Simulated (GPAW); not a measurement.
# O K-edge XANES of Bi2TeO2 (C2)

Aim: the dependence of the O K near-edge features of Bi2TeO2 (C2) on volume.

Main program and level: GPAW 26.7.0; X-ray absorption from dipole matrix elements to empty bands, plane-wave PAW LDA, without spin-orbit coupling.

## (1) Set-up

Symmetry: Fmm2, No. 42, orthorhombic system. The conventional cell has a = 5.641 Å, b = 12.746 Å, c = 5.641 Å, α = 90.00°, β = 90.00°, γ = 90.00°. Nearest to Bi lie 4 O at 2.34 Å and 4 Te at 3.42 to 3.45 Å. Nearest to Te lie 8 Bi at 3.42 to 3.45 Å. Nearest to O lie 4 Bi at 2.34 Å. Farther neighbours and most contacts between anions are not listed. That group holds within 0.01 Å; judged at 0.001 Å it is C2 (No. 5).

## (2) Ground state of the crystal

A plain self-consistent run shows whether there is a gap, which decides the set-up of the core-hole run.

scf.py

```python
import numpy as np
from ase import Atoms
from ase.parallel import parprint, paropen
from gpaw import GPAW, PW, FermiDirac, Mixer, MixerDif, setup_paths
from gpaw.test import gen
setup_paths.insert(0, '.')
gen('O', name='nch1s', xcname='LDA', corehole=(1, 0, 0), write_xml=True)
from gpaw.mpi import world
world.barrier()

atoms = Atoms('Bi2TeO2',
    cell=[[2.82056338, -2.82048611, 0],
     [2.82056338, 2.82048611, 0],
     [-2.81149471, 0, 6.37278974]],
    scaled_positions=[[0.34474649, 0.34671675, 0.69213103],
     [0.65328325, 0.65525351, 0.30786897],
     [0.99558864, 0.00441136, 0],
     [0.24803162, 0.75196838, 0.5],
     [0.74818802, 0.25181198, 0.5]],
    pbc=True)
atoms.calc = calc = GPAW(legacy_gpaw=True, mode=PW(500), xc='LDA', setups={3: 'nch1s'},
    kpts={'size': (7, 7, 4), 'gamma': True}, occupations=FermiDirac(0.05),
    charge=0, mixer=Mixer(0.1, 5, 50), maxiter=150,
    convergence={'density': 0.0001}, txt='scf.txt')
energy = atoms.get_potential_energy() + calc.get_reference_energy()
ef = calc.get_fermi_level()
out = dict(energy=energy, fermi=ef, forces=atoms.get_forces().tolist())
parprint(f'all-electron energy {energy:.4f} eV, Fermi level {ef:.4f} eV')
ev = np.array([[calc.get_eigenvalues(k, s) for k in range(len(calc.get_ibz_k_points()))] for s in range(calc.get_number_of_spins())])
out['homo'], out['lumo'], out['counts'] = ev[ev < ef].max(), ev[ev > ef].min(), sorted(set((ev < ef).sum((0, 2)).tolist()))
out['filled'] = (ev[:, 0] < ef).sum(1).tolist()
import json
with paropen('out.json', 'w') as f:
    json.dump(out, f)
```

The run is started by

```console
> OMP_NUM_THREADS=1 mpirun -n 2 gpaw python scf.py
```

Numbers of over 12 decimals in the logs are rounded to 6 here.

Output:

```text
Input parameters:
  convergence: {density: 0.0001}
  kpts: {gamma: True,
         size: (7, 7, 4)}
  maxiter: 150
  mixer: {backend: pulay,
          beta: 0.1,
          method: separate,
          nmaxold: 5,
          weight: 50}
  mode: {ecut: 500.0,
         name: pw}
  occupations: {fixmagmom: False,
                name: fermi-dirac,
                width: 0.05}
  setups: {3: nch1s}

Initialize ...

[... PAW data sets ...]

Reference energy: -1357770.007629  # eV

Spin-paired calculation

[... convergence settings ...]
Symmetries present (total): 2
  [... symmetry matrices ...]

196 k-points: 7 x 7 x 4 Monkhorst-Pack grid + [0.000000,0.000000,1/8]
60 k-points in the irreducible part of the Brillouin zone
       k-points in crystal coordinates                weights
   0:     0.00000000    0.00000000    0.00000000          1/196
   1:     0.00000000    0.00000000    0.25000000          2/196
   2:     0.00000000    0.00000000    0.50000000          1/196
   3:     0.14285714   -0.14285714    0.00000000          2/196
   4:     0.14285714   -0.14285714    0.25000000          4/196
   5:     0.14285714   -0.14285714    0.50000000          2/196
   6:     0.14285714    0.00000000   -0.25000000          4/196
   7:     0.14285714    0.00000000    0.00000000          4/196
   8:     0.14285714    0.00000000    0.25000000          4/196
   9:     0.14285714    0.00000000    0.50000000          4/196
          ...
  59:     0.42857143    0.42857143    0.50000000          2/196

Wave functions: Plane wave expansion
  Cutoff energy: 500.000 eV
  Number of coefficients (min, max): 2565, 2588
  Pulay-stress correction: 0.000000 eV/Ang^3 (de/decut=0.000000)
  Using FFTW library
  Wavefunction extrapolation:
    Improved wavefunction reuse through dual PAW basis

Occupation numbers: Fermi-Dirac:
  width: 0.0500  # eV

Eigensolver
   Davidson(niter=2)

Densities:
  Coarse grid: 21*21*36 grid
  Fine grid: 42*42*72 grid
  Total Charge: 0.000000

Density mixing:
  Method: separate
  Backend: pulay
  Linear mixing parameter: 0.1
  old densities: 5
  Width of damping distribution: 1.1
  Damping of long wavelength oscillations: 50

[... Hamiltonian set-up ...]
Number of atoms: 5
Number of atomic orbitals: 30
Number of bands in calculation: 30
Number of valence electrons: 48
Bands to converge: occupied

... initialized

Initializing position-dependent things.

Density initialized from atomic densities
Creating initial wave functions:
  30 bands from LCAO basis set

         Bi
             O

            O   Bi

              Te

Atomic positions and initial magnetic moments

Positions:
   0 Bi     0.004393    0.005557    4.410806    ( 0.0000,  0.0000,  0.0000)
   1 Bi     2.825239    0.005557    1.961984    ( 0.0000,  0.0000,  0.0000)
   2 Te     2.820563   -2.795602    0.000000    ( 0.0000,  0.0000,  0.0000)
   3 O      1.414816    1.421347    3.186395    ( 0.0000,  0.0000,  0.0000)
   4 O      1.414816   -1.400022    3.186395    ( 0.0000,  0.0000,  0.0000)

Unit cell:
           periodic     x           y           z      points  spacing
  1. axis:    yes    2.820563   -2.820486    0.000000    21     0.1813
  2. axis:    yes    2.820563    2.820486    0.000000    21     0.1813
  3. axis:    yes   -2.811495    0.000000    6.372790    36     0.1770

  Lengths:   3.988824   3.988824   6.965411
  Angles:  106.583840 106.583840  89.998430

Effective grid spacing dv^(1/3) = 0.1855

iter:   1   -33.924386
iter:   2   -31.881873   -1.36  -1.02
iter:   3   -30.602275   -1.43  -1.14
iter:   4   -30.643388   -2.12  -1.41
iter:   5   -30.622218   -3.60  -1.60
iter:   6   -30.632149c  -4.51  -1.61
iter:   7   -30.424928   -2.16  -1.60
iter:   8   -30.417786   -3.33  -2.39
iter:   9   -30.415129c  -4.23  -2.64
iter:  10   -30.415144c  -5.92  -2.93
iter:  11   -30.415246c  -5.15  -2.87
iter:  12   -30.415274c  -5.68  -3.34
iter:  13   -30.415282c  -7.09  -3.48
iter:  14   -30.415263c  -6.30  -3.44
iter:  15   -30.415270c  -5.93  -3.43
iter:  16   -30.415277c  -6.41  -3.74
iter:  17   -30.415261c  -6.90  -3.79
iter:  18   -30.415253c  -7.40c -3.85
iter:  19   -30.415255c  -6.86  -3.95
iter:  20   -30.415256c  -8.08c -4.52c

Converged after 20 iterations.

Dipole moment: (-0.000000, -0.724716, -0.000000) |e|*Ang

Energy contributions relative to reference atoms: (reference = -1357770.007629)

Kinetic:        +53.287489
Potential:      -49.546082
External:        +0.000000
XC:             -31.207243
Entropy (-ST):   -0.004241
Local:           -2.947300
SIC:             +0.000000
--------------------------
Free energy:    -30.417377
Extrapolated:   -30.415256

Showing only first 2 kpts
 Kpt  Band  Eigenvalues  Occupancy
  0    22      6.16956    2.00000
  0    23      6.17109    2.00000
  0    24      7.17376    1.99019
  0    25     10.70873    0.00000

  1    22      6.38199    2.00000
  1    23      6.38336    2.00000
  1    24      7.50302    0.43747
  1    25      9.88448    0.00000

Fermi level: 7.43937

No gap
No difference between direct/indirect transitions

Forces in eV/Ang:
  0 Bi   -0.00138   -0.00229   -0.15935
  1 Bi    0.00138   -0.00229    0.15935
  2 Te    0.00000   -0.01462    0.00000
  3 O     0.00000    0.01334    0.00000
  4 O     0.00000    0.00593    0.00000
Scalar-relativistic atomic LDA calculation for O (Oxygen, Z=8)
Core hole in 1s state (1s occupation: 2.0)
300 radial gridpoints.
|------------------------------------------------|
|------------------------------------------------|
[... the atom generator's iteration count ...]

Energy contributions:
-------------------------
Kinetic:      +74.266897
XC:            -7.772280
Potential:   -141.018865
-------------------------
Total:        -74.524248

state      eigenvalue         ekin         rmax
-----------------------------------------------
1s^2.0 :   -18.772897    28.821965        0.130
2s^2.0 :    -0.872866     3.204810        0.874
2p^4.0 :    -0.337925     2.553337        0.813
-----------------------------------------------
(units: Bohr and Hartree)

Generating PAW setup
Kinetic energy of the core from tauc = 57.689706
Cutoffs:
rc(s)=1.300
rc(p)=1.130
rc(d)=1.170
rc(vbar)=1.300
rc(comp)=1.260
rc(nct)=1.300

Kinetic energy of the core states: 57.643930
Charge: 0.0
Core electrons: 2.0
Valence electrons: 6.0
Pseudo-core charge: 0.000776
Shape function alpha=6.299
Pseudo-electron charge 5.666261
state    eigenvalue         norm
--------------------------------
2s(2) :    -0.872866     1.079797
*s    :     0.127134
2p(4) :    -0.337925     0.876472
*p    :     0.662075
*d    :     0.000000
--------------------------------

Diagonalizing with gridspacing h=0.050

state   all-electron     PAW
-------------------------------
2s:      -0.872866    -0.873954
2p:      -0.337925    -0.341740
*d:                    0.050276
*f:                    0.077289
-------------------------------
all-electron energy -1357800.4229 eV, Fermi level 7.4394 eV
```

It took 65 s on 2 MPI ranks of Arm Neoverse V1, shared host; peak memory 0.25 GiB; 2.2 min of CPU time.

The mesh shows no gap, so the system is treated as a metal and the core electron is put at the Fermi level (neutral cell).

## (3) Reference energy of the supercell

The photon energy needs a difference of total energies, so the cell and mesh of the coming hole run are first run without a hole.

Changes to scf.py since step 2:

```diff
@@ -10,14 +10,19 @@
 
-atoms = Atoms('Bi2TeO2',
-    cell=[[2.82056338, -2.82048611, 0],
-     [2.82056338, 2.82048611, 0],
-     [-2.81149471, 0, 6.37278974]],
-    scaled_positions=[[0.34474649, 0.34671675, 0.69213103],
-     [0.65328325, 0.65525351, 0.30786897],
-     [0.99558864, 0.00441136, 0],
-     [0.24803162, 0.75196838, 0.5],
-     [0.74818802, 0.25181198, 0.5]],
+atoms = Atoms('Bi4Te2O4',
+    cell=[[0, 5.64097222, 0],
+     [-5.64112676, 0, 0],
+     [0.00906866, -2.82048611, 6.37278974]],
+    scaled_positions=[[0.34705064, 0.0003339, 0.69213103],
+     [0.84705065, 0.5003339, 0.69213103],
+     [0.15491962, 0.4996661, 0.30786897],
+     [0.65491961, 0.9996661, 0.30786897],
+     [0.50441136, 0.5, 0],
+     [0.00441136, 0, 0],
+     [0.50196838, 0.75, 0.5],
+     [0.00196839, 0.25, 0.5],
+     [0.00181198, 0.75, 0.5],
+     [0.50181198, 0.25, 0.5]],
     pbc=True)
-atoms.calc = calc = GPAW(legacy_gpaw=True, mode=PW(500), xc='LDA', setups={3: 'nch1s'},
-    kpts={'size': (7, 7, 4), 'gamma': True}, occupations=FermiDirac(0.05),
+atoms.calc = calc = GPAW(legacy_gpaw=True, mode=PW(500), xc='LDA', setups={6: 'nch1s'},
+    kpts={'size': (3, 3, 3), 'gamma': True}, occupations=FermiDirac(0.1),
     charge=0, mixer=Mixer(0.1, 5, 50), maxiter=150,
```

Output:

```text
Input parameters:
  convergence: {density: 0.0001}
  kpts: {gamma: True,
         size: (3, 3, 3)}
  maxiter: 150
  mixer: {backend: pulay,
          beta: 0.1,
          method: separate,
          nmaxold: 5,
          weight: 50}
  mode: {ecut: 500.0,
         name: pw}
  occupations: {fixmagmom: False,
                name: fermi-dirac,
                width: 0.1}
  setups: {6: nch1s}

Initialize ...

[...]
2s(2) :    -0.872866     1.079797
*s    :     0.127134
2p(4) :    -0.337925     0.876472
*p    :     0.662075
*d    :     0.000000
--------------------------------

Diagonalizing with gridspacing h=0.050

state   all-electron     PAW
-------------------------------
2s:      -0.872866    -0.873954
2p:      -0.337925    -0.341740
*d:                    0.050276
*f:                    0.077289
-------------------------------
all-electron energy -2715600.8856 eV, Fermi level 7.2747 eV
[key lines of the parts left out:]
Converged after 17 iterations.
Dipole moment: (-0.000000, -1.953257, 0.000000) |e|*Ang
Free energy:    -60.890415
Fermi level: 7.27472
```

Run time: 63 s. Hardware: 2 MPI ranks; peak memory 0.3 GiB; 2.1 min of CPU time.

Reference energy: -2715600.886 eV with the cores included.

(Continued in part 2 of 3.)

[Banner, clock and machine lines of the logs are left out without a mark of their own.]

[Logs are printed without paths, hosts, clocks, repeated set-up lines and the standing remarks that a program may print on its own settings, such as how far it seeks lower states.]

[Hosts, paths, dates, database ids (printed as entryN), source tags and the programs' standing remarks are cut or masked in the printed files.]

[Lists of maxima count a maximum above −3 eV only where it reaches 4 % of the highest in the window and stands out from its surroundings by 2 % of it (1.5 % where it reaches 55 %); shoulders and weaker maxima are passed over, and of the rest the first, up to two pre-edge ones and the few strongest are named.]
